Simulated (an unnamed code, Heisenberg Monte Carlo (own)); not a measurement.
## GaFe3: a mean-field model with two kinds of site, by hand

GaFe3 holds two kinds of magnetic site. Work out the mean-field ordering temperature by hand from the computed couplings, and check the program's value.

Program: the unnamed code. Level of theory: LDA; plane-wave spin-polarised DFT, collinear, default PAW files, exchange couplings from one run's states. Results are calculated unless marked as measured.

### 1. Starting point

Symmetry: Fm-3m, No. 225, cubic system. The conventional cell has a = 5.783 Å, b = 5.783 Å, c = 5.783 Å, α = 90.00°, β = 90.00°, γ = 90.00°. Ga has 8 Fe at 2.50 Å nearest. Fe has 8 Fe at 2.50 Å nearest. Fe has 4 Ga at 2.50 Å and 4 Fe at 2.50 Å nearest. Farther neighbours are not listed.

### 2. Given

input.yaml

```yaml
crystal:
  lattice:
    - [0.0, 2.891594, 2.891594]
    - [2.891594, 0.0, 2.891594]
    - [2.891594, 2.891594, 0.0]
  atoms:
    - { symbol: Ga, position: [0.0, 0.0, 0.0] }
    - { symbol: Fe, position: [0.5, 0.5, 0.5], spin: 2.4 }
    - { symbol: Fe, position: [0.75, 0.75, 0.75], spin: 1.9 }
    - { symbol: Fe, position: [0.25, 0.25, 0.25], spin: 1.9 }
magnetization:
  spin_polarized: true
kpoints:
  mp_grid: { grid: [14, 14, 14] }
  band_path:
    path:
      - [0.0, 0.0, 0.0]
      - [0.5, 0.0, 0.5]
      - [0.625, 0.25, 0.625]
      - [0.375, 0.375, 0.75]
      - [0.0, 0.0, 0.0]
      - [0.5, 0.5, 0.5]
      - [0.5, 0.25, 0.75]
    npoints: 11
hamiltonian:
  xc: lda
scf:
  occupations: { method: fermi_dirac, width: 0.15 }
  lower_state_search: "off"
output:
  write_bands: true
  eigenstates:
    nscf_kmesh: { grid: [14, 14, 14] }
    top_band: c62
    exchange_couplings: { magnetic: [{ species: Fe }] }
checkpoint:
  read: ground.run
```

Launch:

```sh
dft run input.yaml --threads 2 --pin off --max-ram 5120MiB --backend cpu --events-out ev --progress --plain --runs-dir out
```

Numbers of over 12 decimals in the logs are rounded to 6 here.

The program printed:

```text
[...]
k-point 0 ↑: bands = [... 27 lower, 15.6233, 15.9436, 15.9436, 15.9436, 16.1484, 16.1484, 21.0707, 22.0013, ... 6 higher]
  k-point 1 ↑: bands = [... 27 lower, 15.6156, 15.8541, 15.8874, 15.8874, 16.1662, 16.1662, 20.6896, 21.7733, ... 6 higher]
  k-point 2 ↑: bands = [... 27 lower, 15.5869, 15.6274, 15.7680, 15.7680, 16.1818, 16.1818, 19.7873, 21.5227, ... 6 higher]
  k-point 103 ↓: bands = [... 27 lower, 16.4963, 17.0841, 17.6137, 17.7237, 17.8283, 17.8649, 18.3685, 18.4233, ... 6 higher]
[key lines of the parts left out:]
SCF converged after 2 iterations
Magnetization: 5.9890 μB (33.4945 up, 27.5055 down)
Free energy (F): -16967.197325 eV
Fermi energy:    16.698201 eV
```

It took 49 min on 2 threads of Arm Neoverse V1, shared host; peak memory 3.4 GiB.

This run about the ferromagnetic state, at constrained moments, gave the couplings below, with E = −Σ J_ij e_i·e_j over ordered pairs of unit vectors. The magnetic atoms fall into two kinds: Fe(A) (Fe2) and Fe(B) (Fe3 and Fe4). For one atom of each kind the table lists the shells whose term z × |J| reaches 2 % of the larger total from either end (a cut chosen so that the result stays within 4 % of the full sum); s is +1 for parallel and −1 for opposed moments in this state.

| from | to | distance (Å) | z | s | J (meV) | z s J (meV) |
| --- | --- | --- | --- | --- | --- | --- |
| Fe(A) | Fe(A) | 7.08 | 24 | +1 | -0.165 | -3.96 |
| Fe(A) | Fe(B) | 2.50 | 8 | +1 | 19.6 | 157 |
| Fe(A) | Fe(B) | 4.80 | 24 | +1 | 0.405 | 9.72 |
| Fe(A) | Fe(B) | 6.30 | 24 | +1 | 0.501 | 12.0 |
| Fe(A) | Fe(B) | 7.51 | 8 | +1 | -0.451 | -3.61 |
| Fe(B) | Fe(A) | 2.50 | 4 | +1 | 19.6 | 78.4 |
| Fe(B) | Fe(A) | 4.80 | 12 | +1 | 0.405 | 4.86 |
| Fe(B) | Fe(A) | 6.30 | 12 | +1 | 0.501 | 6.01 |
| Fe(B) | Fe(A) | 7.51 | 4 | +1 | -0.451 | -1.80 |
| Fe(B) | Fe(B) | 2.89 | 6 | +1 | 5.93 | 35.6 |
| Fe(B) | Fe(B) | 4.09 | 12 | +1 | -0.898 | -10.8 |
| Fe(B) | Fe(B) | 5.01 | 4 | +1 | -1.56 | -6.24 |
| Fe(B) | Fe(B) | 5.01 | 4 | +1 | -3.91 | -15.6 |
| Fe(B) | Fe(B) | 5.78 | 6 | +1 | -1.43 | -8.58 |
| Fe(B) | Fe(B) | 7.08 | 24 | +1 | -0.155 | -3.72 |

### 3. The molecular fields

Let m_A and m_B be the thermal means along each atom's own direction. Each pair counts twice, so an atom of kind a feels h_a = 2 Σ_b M_ab m_b, with M_ab the sum of z s J from a to the atoms of kind b. For classical unit spins m_a ≈ h_a/(3 k_BT) near the transition, so order sets in where k_BT = (2/3) λ, with λ the largest eigenvalue of M.

| M (meV) | to Fe(A) | to Fe(B) |
| --- | --- | --- |
| from Fe(A) | -3.96 | 174.9 |
| from Fe(B) | 87.47 | -9.376 |

λ = (M_AA + M_BB)/2 + √[((M_AA − M_BB)/2)² + M_AB M_BA] = -6.668 + √[(2.708)² + 15301] = 117 meV, so T = 2 × 117.1 / (3 × 0.08617) = 906 K. The program, with all shells, gives 915 K.

### 4. Summary of results

```yaml
largest_eigenvalue_of_m: 117 meV
mean_field_temperature_by_hand: 906 K
mean_field_temperature_of_the_program: 915 K
```

What this shows: The 2 × 2 matrix gives a mean-field temperature of 906 K, 1.1 % from the program's value. The eigenvector has m_B/m_A = 0.69: just below the transition Fe(A) carries the larger order. With fluctuations the other estimates are 485 K by Tyablikov, 603 K by Monte Carlo (own code), smoothed heat-capacity peak and 676 K by its susceptibility peak.

To bear in mind: On simple test lattices, Monte Carlo cells of this size put the heat-capacity peak about 5 % under the transition. This exercise is set only for crystals whose listed pairs give the program's mean-field value within 4 %, so that agreement is no test of the method. Temperatures are for classical spins of fixed length. Moments collapsed or turned in other starts, so a Heisenberg model is a rough guide here. The cell is a computed entry of a database, at its computed volume; whether it is the phase that this substance takes at low temperature was not checked, so the results belong to this structure alone. The program's own search for lower states was off in the run that this rests on.

[Logs and program files are shortened in this print: banners, set-up blocks, solver, clock and traceback lines can be left out without a mark of their own.]

[Logs are printed without paths, hosts, clocks, repeated set-up lines and the standing remarks that a program may print on its own settings, such as how far it seeks lower states.]

[Hosts, paths, dates, database ids (printed as entryN), source tags and the programs' standing remarks are cut or masked in the printed files.]

[Where a cell is said to come from a database of computed structures, the database is the Materials Project.]
